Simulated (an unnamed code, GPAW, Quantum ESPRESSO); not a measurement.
# Monolayer T-CdBr2: surface electronic structure, part 7 of 8

Wanted: the bands by layer, the work function or ionisation potential, and valence spectra of monolayer T-CdBr2.

unnamed code, Quantum ESPRESSO 7.5 and GPAW 26.7.0; DFT, PBEsol, plane-wave PAW, default files, scalar-relativistic (the session's first sound run).

So far, gap on the k-mesh (eV): step 3 (relaxation, PBEsol) 3.31; step 4 (bands by layer, PBEsol) 3.31; step 5 (with spin–orbit coupling, PBEsol spin-orbit) 3.16; step 6 (Quantum ESPRESSO: self-consistent run) 3.29; step 10 (the same cell in GPAW, PBEsol, GPAW) 3.30.

## 11. GPAW with atomic orbitals

This step: DFT, PBEsol, PAW datasets of GPAW, numerical atomic orbitals (LCAO), scalar-relativistic (GPAW 26.7.0).

An atomic-orbital basis pays off in large cells; this run shows what it costs in accuracy.

File run.py:

```python
import json
import numpy as np
from ase import Atoms
from ase.parallel import paropen
from gpaw import GPAW, PW, FermiDirac, Mixer, MixerDif, setup_paths

setup_paths.insert(0, '.')
atoms = Atoms(['Br', 'Cd', 'Br'],
              cell=[[4.018499, 0.0, 0.0], [-2.00925, 3.480122, 0.0], [0.0, 0.0, 18.127661]],
              scaled_positions=[[-0.0, -0.0, 0.584135], [0.333333, 0.666667, 0.5], [0.666667, 0.333333, 0.415865]],
              pbc=(True, True, True))
params = dict(mode='lcao',
              xc='PBEsol',
              kpts={'size': (6, 6, 1), 'gamma': True},
              occupations=FermiDirac(0.02),
              nbands=-8,
              maxiter=200,
              txt='gs.txt',
              basis='dzp',
              h=0.2,
              mixer=Mixer(0.05, 8, 80))
atoms.calc = calc = GPAW(**params)
atoms.get_potential_energy()
ef = calc.get_fermi_level()
nk, ns = len(calc.get_ibz_k_points()), calc.get_number_of_spins()
out = dict(free=atoms.get_potential_energy(force_consistent=True), ef=ef, nel=calc.get_number_of_electrons(), cell=atoms.cell[:], frac=atoms.get_scaled_positions(wrap=False),
           eig=[[calc.get_eigenvalues(k, s) for k in range(nk)] for s in range(ns)], forces=atoms.get_forces(apply_constraint=False))
out['v'] = calc.get_electrostatic_potential().mean(axis=(0, 1))
out['site_potential'] = calc.get_atomic_electrostatic_potentials()
dos = calc.dos(shift_fermi_level=False)
e = ef + np.arange(-30, 12, 0.05)
out['e'], out['dos'] = e - ef, dos.raw_dos(e, width=0.12)
kpts = [[0.333333, 0.333333, 0.0], [0.316667, 0.316667, 0.0], [0.3, 0.3, 0.0], [0.283333, 0.283333, 0.0], ..., [0.35, 0.3, 0.0]]  # list cut here
bands = calc.fixed_density(kpts=kpts, symmetry='off', txt='bands.txt')
out['band_e'] = [[bands.get_eigenvalues(k, s) for k in range(len(kpts))] for s in range(ns)]
bands.write('bands.gpw', mode='all')
with paropen('out.json', 'w') as f:
    json.dump(out, f, default=lambda a: a.tolist())
```

Command:

```console
gpaw-setup -f PBEsol Br > setup.log
gpaw-setup -f PBEsol Cd > setup.log
OMP_NUM_THREADS=1 mpirun -n 8 gpaw python run.py > run.log
```

Numbers of over 12 decimals in the logs are rounded to 6 here.

What it wrote:

```text
__  _  _
 | _ |_)|_||  |
 |__||  | ||/\| - 26.7.0

units:  Angstrom and eV
cores:  8
OpenMP: True

Versions:

Paths:

Git-hashes:

OMP_NUM_THREADS: 1

Environment variables:
  GPAW_CPUPY:          False
  GPAW_DEBUG:          False
  GPAW_MPI_BACKEND:    cgpaw
  GPAW_MPI_OPTIONS:    None
  GPAW_NO_C_EXTENSION: False
  GPAW_NO_GPU_MPI:     False
  GPAW_TRACE:          False
  GPAW_USE_GPUS:       False

Input parameters:
  mode=LCAO(),
  basis={'default': 'dzp'},
  h=0.2,
  kpts=MonkhorstPack(size=(6, 6, 1), gamma=True),
  maxiter=200,
  mixer=Pulay(name='pulay', nmaxold=8, beta=0.05, weight=80, sigma=0.015, g_ss=None),
  nbands=-8,
  occupations=Occupations(name='fermi-dirac', width=0.02, fixmagmom=False),
  xc=XC(name='PBEsol')

       Br
         Cd

             Br

Atoms  # Å, Bohr magnetons
|   | symbol |         x |        y |         z |    initial magnetic moments |
|---|--------|-----------|----------|-----------|-----------------------------|
| 0 |     Br |  0.000000 | 0.000000 | 10.589001 | ( 0.0000,  0.0000,  0.0000) |
| 1 |     Cd | -0.000002 | 2.320082 |  9.063830 | ( 0.0000,  0.0000,  0.0000) |
| 2 |     Br |  2.009251 | 1.160040 |  7.538660 | ( 0.0000,  0.0000,  0.0000) |

Unit cell  # Å
| periodic |         x |        y |         z |   lengths |     angles |
|----------|-----------|----------|-----------|-----------|------------|
|      yes |  4.018499 | 0.000000 |  0.000000 |  4.018499 |  90.000000 |
|      yes | -2.009250 | 3.480122 |  0.000000 |  4.018499 |  90.000000 |
|      yes |  0.000000 | 0.000000 | 18.127661 | 18.127661 | 120.000008 |

Number of symmetries: 1
Symmetry operations  # r_c * U_cc + t_c -> r_c
|   | kind |            matrix            |
|---|------|------------------------------|
| 0 |  E   |  1, 0, 0,  0, 1, 0,  0, 0, 1 |

BZ-sampling:
  Number of BZ points: 36
  Number of IBZ points: 20

  Monkhorst-Pack size: [6, 6, 1]
  Monkhorst-Pack shift: [0.083333, 0.083333, 0.0]

K-points  # in reciprocal-cell coordinates
|     |                                coordinates |     weight |
|-----|--------------------------------------------|------------|
|   0 | (  0.00000000,   0.00000000,   0.00000000) | 0.02777778 |
|   1 | (  0.00000000,   0.16666667,   0.00000000) | 0.05555556 |
|   2 | (  0.00000000,   0.33333333,   0.00000000) | 0.05555556 |
|   3 | (  0.00000000,   0.50000000,   0.00000000) | 0.02777778 |
|   4 | (  0.16666667,  -0.33333333,   0.00000000) | 0.05555556 |
|   5 | (  0.16666667,  -0.16666667,   0.00000000) | 0.05555556 |
|   6 | (  0.16666667,   0.00000000,   0.00000000) | 0.05555556 |
|   7 | (  0.16666667,   0.16666667,   0.00000000) | 0.05555556 |
|   8 | (  0.16666667,   0.33333333,   0.00000000) | 0.05555556 |
|   9 | (  0.16666667,   0.50000000,   0.00000000) | 0.05555556 |
| ... |                                            |            |
|  19 | (  0.50000000,   0.50000000,   0.00000000) | 0.02777778 |

basis functions: 47
Spin-components: 1 (collinear spins)
Bands:           21
Projectors:      16
Spin-degeneracy: 2
Datatype:        <class 'complex'>

  Storage: CPU
  Wave functions: 315_840 bytes (39_480 per core)

Parallelization:
  kpt:    4
  domain: 2
  band:   1

Density:
  Valence electrons: 26.0
  Components: 1
  Grid points: [16 16 92]
  Charge: 0.0  # |e|

Potential:
  Grid points: [16 16 92]

species:
  Br:
    name:    Bromine
    Z:       35.0
    valence: 7
    core:    28
    charge:  0.0  # [|e|]
    compensation charges:
      type: gauss
      rc: 0.35  # [Å]
      lmax: 2
    cutoffs:
      filter: 1.98  # [Å]
      core: 2.38  # [Å]
    projectors
    | kind |    occ | energy [eV] | rcut [Å] |
    |------|--------|-------------|----------|
    |   4s |  2.000 |     -20.120 |    1.111 |
    |   4p |  5.000 |      -7.856 |    1.111 |
    |    s |        |       7.091 |    1.111 |
    |    p |        |      19.355 |    1.111 |
    |    d |        |       0.000 |    1.111 |

    LCAO basis set for Br:
      Name: dzp
      File: Br.dzp.basis.gz
      Number of radial functions: 5
      Number of spherical harmonics: 13
        l=0, rc=5.3594 Bohr: 4s-sz confined orbital
        l=1, rc=6.8125 Bohr: 4p-sz confined orbital
        l=0, rc=2.9375 Bohr: 4s-dz split-valence wave
        l=1, rc=3.8906 Bohr: 4p-dz split-valence wave
        l=2, rc=6.8125 Bohr: d-type Gaussian polarization
      Number of RI-basis functions 0

  Cd:
    name:    Cadmium
    Z:       48.0
    valence: 12
    core:    36
    charge:  0.0  # [|e|]
    compensation charges:
      type: gauss
      rc: 0.38  # [Å]
      lmax: 2
    cutoffs:
      filter: 2.12  # [Å]
      core: 2.62  # [Å]
    projectors
    | kind |    occ | energy [eV] | rcut [Å] |
    |------|--------|-------------|----------|
    |   5s |  2.000 |      -5.696 |    1.191 |
    |   5p |  0.000 |      -1.145 |    1.228 |
    |   4d | 10.000 |     -11.735 |    1.164 |
    |    s |        |      21.516 |    1.191 |
    |    p |        |      26.066 |    1.228 |
    |    d |        |      15.476 |    1.164 |

    LCAO basis set for Cd:
      Name: dzp
      File: Cd.dzp.basis.gz
      Number of radial functions: 7
      Number of spherical harmonics: 21
        l=0, rc=8.5781 Bohr: 5s-sz confined orbital
        l=1, rc=12.6406 Bohr: 5p-sz confined orbital
        l=2, rc=4.9062 Bohr: 4d-sz confined orbital
        l=0, rc=5.0625 Bohr: 5s-dz split-valence wave
        l=1, rc=7.7188 Bohr: 5p-dz split-valence wave
        l=2, rc=2.9844 Bohr: 4d-dz split-valence wave
        l=1, rc=8.5781 Bohr: p-type Gaussian polarization
      Number of RI-basis functions 0

Reference energy: -293813.023477  # eV

eigensolver:
  <gpaw.new.lcao.eigensolver.LCAOEigensolver object at 0x5c37c65de270>
density mixing:
  Pulay-Mixer
  Linear mixing parameters: 0.05
  Old densities: 8
  Fourier metric: weight=80, sigma=0.015

occupation numbers:
  Fermi-Dirac:
    width: 0.0200  # eV

FastPoissonSolver using
    Stencil: 8*3+1=25 point O(h^6) finite-difference Laplacian
    FFT axes: [np.int64(0), np.int64(1), np.int64(2)]
    FST axes: []

xc functional:
  name: PBEsol with 2 nearest neighbor stencil
interpolation: tri-quintic # 5. degree polynomial

       Br
         Cd

             Br

Atoms  # Å, Bohr magnetons
|   | symbol |         x |        y |         z |    initial magnetic moments |
|---|--------|-----------|----------|-----------|-----------------------------|
| 0 |     Br |  0.000000 | 0.000000 | 10.589001 | ( 0.0000,  0.0000,  0.0000) |
| 1 |     Cd | -0.000002 | 2.320082 |  9.063830 | ( 0.0000,  0.0000,  0.0000) |
| 2 |     Br |  2.009251 | 1.160040 |  7.538660 | ( 0.0000,  0.0000,  0.0000) |

Unit cell  # Å
| periodic |         x |        y |         z |   lengths |     angles |
|----------|-----------|----------|-----------|-----------|------------|
|      yes |  4.018499 | 0.000000 |  0.000000 |  4.018499 |  90.000000 |
|      yes | -2.009250 | 3.480122 |  0.000000 |  4.018499 |  90.000000 |
|      yes |  0.000000 | 0.000000 | 18.127661 | 18.127661 | 120.000008 |

Number of symmetries: 1
Symmetry operations  # r_c * U_cc + t_c -> r_c
|   | kind |            matrix            |
|---|------|------------------------------|
| 0 |  E   |  1, 0, 0,  0, 1, 0,  0, 0, 1 |

BZ-sampling:
  Number of BZ points: 36
  Number of IBZ points: 20

  Monkhorst-Pack size: [6, 6, 1]
  Monkhorst-Pack shift: [0.083333, 0.083333, 0.0]

K-points  # in reciprocal-cell coordinates
|     |                                coordinates |     weight |
|-----|--------------------------------------------|------------|
|   0 | (  0.00000000,   0.00000000,   0.00000000) | 0.02777778 |
|   1 | (  0.00000000,   0.16666667,   0.00000000) | 0.05555556 |
|   2 | (  0.00000000,   0.33333333,   0.00000000) | 0.05555556 |
|   3 | (  0.00000000,   0.50000000,   0.00000000) | 0.02777778 |
|   4 | (  0.16666667,  -0.33333333,   0.00000000) | 0.05555556 |
|   5 | (  0.16666667,  -0.16666667,   0.00000000) | 0.05555556 |
|   6 | (  0.16666667,   0.00000000,   0.00000000) | 0.05555556 |
|   7 | (  0.16666667,   0.16666667,   0.00000000) | 0.05555556 |
|   8 | (  0.16666667,   0.33333333,   0.00000000) | 0.05555556 |
|   9 | (  0.16666667,   0.50000000,   0.00000000) | 0.05555556 |
| ... |                                            |            |
|  19 | (  0.50000000,   0.50000000,   0.00000000) | 0.02777778 |

basis functions: 47
Spin-components: 1 (collinear spins)
Bands:           21
Projectors:      16
Spin-degeneracy: 2
Datatype:        <class 'complex'>

  Storage: CPU
  Wave functions: 315_840 bytes (39_480 per core)

Parallelization:
  kpt:    4
  domain: 2
  band:   1

Density:
  Valence electrons: 26.0
  Components: 1
  Grid points: [16 16 92]
  Charge: 0.0  # |e|

Potential:
  Grid points: [16 16 92]

species:
  Br:
    name:    Bromine
    Z:       35.0
    valence: 7
    core:    28
    charge:  0.0  # [|e|]
    compensation charges:
      type: gauss
      rc: 0.35  # [Å]
      lmax: 2
    cutoffs:
      filter: 1.98  # [Å]
      core: 2.38  # [Å]
    projectors
    | kind |    occ | energy [eV] | rcut [Å] |
    |------|--------|-------------|----------|
    |   4s |  2.000 |     -20.120 |    1.111 |
    |   4p |  5.000 |      -7.856 |    1.111 |
    |    s |        |       7.091 |    1.111 |
    |    p |        |      19.355 |    1.111 |
    |    d |        |       0.000 |    1.111 |

    LCAO basis set for Br:
      Name: dzp
      File: Br.dzp.basis.gz
      Number of radial functions: 5
      Number of spherical harmonics: 13
        l=0, rc=5.3594 Bohr: 4s-sz confined orbital
        l=1, rc=6.8125 Bohr: 4p-sz confined orbital
        l=0, rc=2.9375 Bohr: 4s-dz split-valence wave
        l=1, rc=3.8906 Bohr: 4p-dz split-valence wave
        l=2, rc=6.8125 Bohr: d-type Gaussian polarization
      Number of RI-basis functions 0

  Cd:
    name:    Cadmium
    Z:       48.0
    valence: 12
    core:    36
    charge:  0.0  # [|e|]
    compensation charges:
      type: gauss
      rc: 0.38  # [Å]
      lmax: 2
    cutoffs:
      filter: 2.12  # [Å]
      core: 2.62  # [Å]
    projectors
    | kind |    occ | energy [eV] | rcut [Å] |
    |------|--------|-------------|----------|
    |   5s |  2.000 |      -5.696 |    1.191 |
    |   5p |  0.000 |      -1.145 |    1.228 |
    |   4d | 10.000 |     -11.735 |    1.164 |
    |    s |        |      21.516 |    1.191 |
    |    p |        |      26.066 |    1.228 |
    |    d |        |      15.476 |    1.164 |

    LCAO basis set for Cd:
      Name: dzp
      File: Cd.dzp.basis.gz
      Number of radial functions: 7
      Number of spherical harmonics: 21
        l=0, rc=8.5781 Bohr: 5s-sz confined orbital
        l=1, rc=12.6406 Bohr: 5p-sz confined orbital
        l=2, rc=4.9062 Bohr: 4d-sz confined orbital
        l=0, rc=5.0625 Bohr: 5s-dz split-valence wave
        l=1, rc=7.7188 Bohr: 5p-dz split-valence wave
        l=2, rc=2.9844 Bohr: 4d-dz split-valence wave
        l=1, rc=8.5781 Bohr: p-type Gaussian polarization
      Number of RI-basis functions 0

Reference energy: -293813.023477  # eV

eigensolver:
  <gpaw.new.lcao.eigensolver.LCAOEigensolver object at 0x5c37ca9632f0>
density mixing:
  Pulay-Mixer
  Linear mixing parameters: 0.05
  Old densities: 8
  Fourier metric: weight=80, sigma=0.015

occupation numbers:
  Fermi-Dirac:
    width: 0.0200  # eV

FastPoissonSolver using
    Stencil: 8*3+1=25 point O(h^6) finite-difference Laplacian
    FFT axes: [np.int64(0), np.int64(1), np.int64(2)]
    FST axes: []

xc functional:
  name: PBEsol with 2 nearest neighbor stencil
interpolation: tri-quintic # 5. degree polynomial

convergence criteria:
- Maximum [total energy] change in last 3 cyles: 0.0005 eV / valence electron
- Maximum integral of absolute [dens]ity change: 0.0001 electrons / valence electron
- Maximum integral of absolute [eigenst]ate change: 4e-08 eV^2 / valence electron
maximum number of iterations: 200

SCF iterations
|iter     |      energy | eigst |  dens |
|---------|-------------|-------|-------|
|iter:   1|   -6.759346 |      c|       |
|iter:   2|   -6.724948 |      c| -1.38 |
|iter:   3|   -6.595736 |      c| -1.40 |
|iter:   4|   -6.576068 |      c| -1.64 |
|iter:   5|   -6.575997 |      c| -2.38 |
|iter:   6|   -6.575165c|      c| -2.43 |
|iter:   7|   -6.575211c|      c| -3.15 |
|iter:   8|   -6.575106c|      c| -3.03 |
|iter:   9|   -6.575105c|      c| -3.95 |
|iter:  10|   -6.575105c|      c| -4.21c|

Converged in 10 steps
Energy contributions relative to reference atoms: (reference = -293813.023477)

Energy contributions:
  Kinetic:          25.575866
  Coulomb:         -22.257104
  Zero:              0.167200
  External:          0.000000
  Xc:              -10.061067
  Entropy:           0.000000
  Spinorbit:         0.000000
  ----------------------------
  Free energy:      -6.575105
  Extrapolated:     -6.575105

dipole moment: (-8.499726, -13.544909, -0.000004)  # |e|*Ang

Fermi level: -1.763
Eigenvalues  # (at kpt = [0.000, 0.000, 0.000])
| band index |      eig [eV] | occ [0-2] |
|------------|---------------|-----------|
|          0 |       -17.948 |     2.000 |
|        ... |               |           |
|          5 |       -10.631 |     2.000 |
|          6 |       -10.629 |     2.000 |
|          7 |        -7.223 |     2.000 |
|          8 |        -4.888 |     2.000 |
|          9 |        -4.727 |     2.000 |
|         10 |        -4.725 |     2.000 |
|         11 |        -4.287 |     2.000 |
|         12 |        -4.285 |     2.000 |
|         13 |        -0.786 |     0.000 |
|         14 |         1.149 |     0.000 |
|         15 |         3.788 |     0.000 |
|         16 |         3.789 |     0.000 |
|         17 |         5.456 |     0.000 |
|         18 |         8.920 |     0.000 |
|         19 |        11.714 |     0.000 |
|         20 |        11.715 |     0.000 |

Gap: 3.499 eV
Transition (v -> c):
  (s=0, k=0, n=12, [0.00, 0.00, 0.00]) -> (s=0, k=0, n=13, [0.00, 0.00, 0.00])
No difference between direct/indirect transitions

Forces  # eV/Ang
|        x |        y |        z |
|----------|----------|----------|
| -0.00082 |  0.00047 |  0.05066 |  # Br   0
|  0.00036 | -0.00021 |  0.00159 |  # Cd   1
|  0.00075 | -0.00043 | -0.05202 |  # Br   2


Max RSS: 222.379  # MiB
```

Hardware: 8 MPI ranks of Arm Neoverse V2, shared host.

This step gave:

| Property | Result |
| --- | --- |
| free energy | -6.575 eV |
| Fermi energy | -1.763 eV |
| gap on the k-mesh | 3.499 eV |
| ionisation potential, upper face | 7.271 eV |
| upper vacuum level less the lowest empty level (Kohn–Sham affinity) | 3.771 eV |
| ionisation potential, lower face | 7.271 eV |

A(k,E), total over k along the path and E. Zero: valence-band maximum.

Values in eV⁻¹, 12 rows by 16 columns, each cell a mean:
```
0.0 0.0 0.0 0.0 0.6 0.9 0.2 0.6 1.0 1.0 1.0 0.9 0.8 0.3 0.0 0.0
0.9 0.3 0.2 0.1 0.0 0.1 0.7 0.4 0.0 0.1 0.1 0.0 0.0 0.0 0.1 0.8
0.2 0.6 0.9 0.9 0.8 0.9 0.2 0.6 1.1 1.0 1.0 0.9 1.0 1.0 0.8 0.2
0.0 0.0 0.0 0.0 0.0 0.2 0.8 0.5 0.0 0.0 0.0 0.0 0.0 0.0 0.0 0.0
0.0 0.0 0.0 0.0 0.0 0.0 0.0 0.0 0.0 0.0 0.0 0.0 0.0 0.0 0.0 0.0
0.0 0.0 0.0 0.0 0.0 0.0 0.1 0.0 0.0 0.0 0.0 0.0 0.0 0.0 0.0 0.0
0.9 0.9 1.1 1.2 1.7 2.0 2.3 2.1 1.4 1.3 1.6 1.6 1.6 1.7 1.0 0.9
1.1 1.2 2.0 1.9 2.8 2.9 2.6 2.8 3.4 2.8 2.1 1.1 0.7 0.6 1.0 1.1
2.5 2.1 1.9 1.8 0.6 0.1 0.1 0.1 0.3 1.0 0.9 1.1 1.2 1.7 1.9 2.4
0.4 0.6 0.3 0.8 0.9 1.1 1.0 1.1 0.9 0.9 0.7 1.0 1.0 1.0 1.0 0.5
1.0 1.0 0.8 0.2 0.1 0.0 0.0 0.0 0.1 0.1 0.6 0.9 0.9 0.8 0.9 1.0
0.0 0.0 0.0 0.0 0.0 0.0 0.0 0.0 0.0 0.0 0.0 0.0 0.0 0.0 0.0 0.0
```
Columns: k along the path (Å⁻¹) from 0 to 2.47; rows upwards: E (eV) from -5.18 to 6.50.

Peaks of A(k,E) at the labelled points: for each region the eleven nearest the zero at most, each over 6 % of that point's highest, and the highest may be left out; weight and spread sum the levels within three half widths or 0.3 eV, so near peaks share levels. Peaks of the spectral function, the first 40 of 55 rows:

| point | weight on | E (eV) | A (1/eV) | weight near the peak | rms spread of levels (eV) |
| --- | --- | --- | --- | --- | --- |
| K | total | -3.48 | 6.392 | 1 | 0 |
| K | total | -2.2 | 12.56 | 2 | 0 |
| K | total | -1.82 | 6.438 | 1 | 0 |
| K | total | -0.34 | 12.46 | 2 | 0 |
| K | total | 4.66 | 6.323 | 1 | 0 |
| K | top | -3.48 | 1.569 | 0.245 | 0 |
| K | top | -2.2 | 3.726 | 0.592 | 0 |
| K | top | -1.82 | 2.39 | 0.374 | 0 |
| K | top | -0.34 | 4.142 | 0.665 | 0 |
| K | top | 4.66 | 1.441 | 0.228 | 0 |
| K | middle | -3.48 | 1.639 | 0.257 | 0 |
| K | middle | -2.2 | 2.469 | 0.396 | 0 |
| K | middle | -0.34 | 1.405 | 0.226 | 0 |
| K | middle | 4.66 | 2.285 | 0.361 | 0 |
| Γ | total | -2.94 | 6.378 | 1 | 0 |
| Γ | total | -0.6 | 7.554 | 3 | 0.077 |
| Γ | total | -0.44 | 13.38 | 3 | 0.077 |
| Γ | total | 0 | 12.89 | 2 | 0.001 |
| Γ | total | 3.5 | 6.35 | 1 | 0 |
| Γ | total | 5.44 | 6.218 | 1 | 0 |
| Γ | top | -2.94 | 1.597 | 0.25 | 0 |
| Γ | top | -0.6 | 2.343 | 1.041 | 0.073 |
| Γ | top | -0.44 | 4.935 | 1.041 | 0.073 |
| Γ | top | 0 | 4.966 | 0.772 | 0.001 |
| Γ | top | 3.5 | 1.345 | 0.212 | 0 |
| Γ | top | 5.44 | 2.081 | 0.335 | 0 |
| Γ | middle | -2.94 | 1.868 | 0.293 | 0 |
| Γ | middle | -0.6 | 0.956 | 0.254 | 0.081 |
| Γ | middle | -0.44 | 0.805 | 0.254 | 0.081 |
| Γ | middle | 0 | 0.635 | 0.098 | 0.001 |
| Γ | middle | 3.5 | 1.669 | 0.263 | 0 |
| Γ | middle | 5.44 | 0.497 | 0.08 | 0 |
| M | total | -3.54 | 6.4 | 1 | 0 |
| M | total | -2.76 | 6.264 | 1 | 0 |
| M | total | -1.42 | 7.224 | 2 | 0.061 |
| M | total | -1.3 | 7.112 | 2 | 0.061 |
| M | total | -0.18 | 7.44 | 2 | 0.052 |
| M | total | -0.1 | 7.499 | 2 | 0.052 |
| M | total | 4.06 | 6.361 | 1 | 0 |
| M | total | 6.42 | 6.156 | 1 | 0 |

From the valence-band maximum. Planar mean, electrostatic potential against z:

| z (Å) | planar mean, electrostatic potential (eV) |
| --- | --- |
| 0 | 7.27 |
| 1 | 7.27 |
| 2 | 7.27 |
| 3 | 7.27 |
| 4 | 7.27 |
| 5 | 7.27 |
| 6 | 7.04 |
| 7 | 0.482 |
| 8 | -3.27 |
| 9 | -8.64 |
| 10 | -1.82 |
| 11 | -2.10 |
| 12 | 6.89 |
| 13 | 7.27 |
| 14 | 7.27 |
| 15 | 7.27 |
| 16 | 7.27 |
| 17 | 7.27 |
| 18 | 7.27 |

The DOS has structure finer than the step of the table below, so its rows give means over 1 eV, whole bins alone (the curve runs from -14.9 to 7.97 eV). Peaks (eV: height): -13.1: 12.7, -6.4: 24.8, -3.4: 4.48, -1.2: 6.75, -0.3: 7.78, 4.4: 4.53, 7.2: 5.87.

Table of DOS by E, zero at the valence-band maximum; means over each step:

E (eV), DOS (states/eV/cell) and a bar:
```
      -14        0.4 ##
      -13        3.6 #################
      -12        0.0 
      -11        0.0 
      -10        0.0 
       -9        0.0 
       -8        0.0 
       -7        3.7 #################
       -6        6.3 ##############################
       -5        0.0 
       -4        0.4 ##
       -3        2.0 ##########
       -2        2.4 ###########
       -1        3.3 ################
        0        3.8 ##################
        1        0.0 
        2        0.0 
        3        0.0 
        4        1.6 ########
        5        0.4 ##
        6        0.8 ####
        7        1.6 #######
```

Levels are drawn here with a half width of 0.05 eV, so heights of A(k,E) don't compare between steps with other widths.

[end of part 7 of 8]

[Logs are printed without paths, hosts, clocks, repeated set-up lines and the standing remarks that a program may print on its own settings, such as how far it seeks lower states.]

[Hosts, paths, dates, database ids (printed as entryN), source tags and the programs' standing remarks are cut or masked in the printed files.]

[Maps of the electrostatic potential energy from the unnamed code leave out the sawtooth potential of an applied field or a dipole correction, so their vacuum need not be flat; work functions include it.]
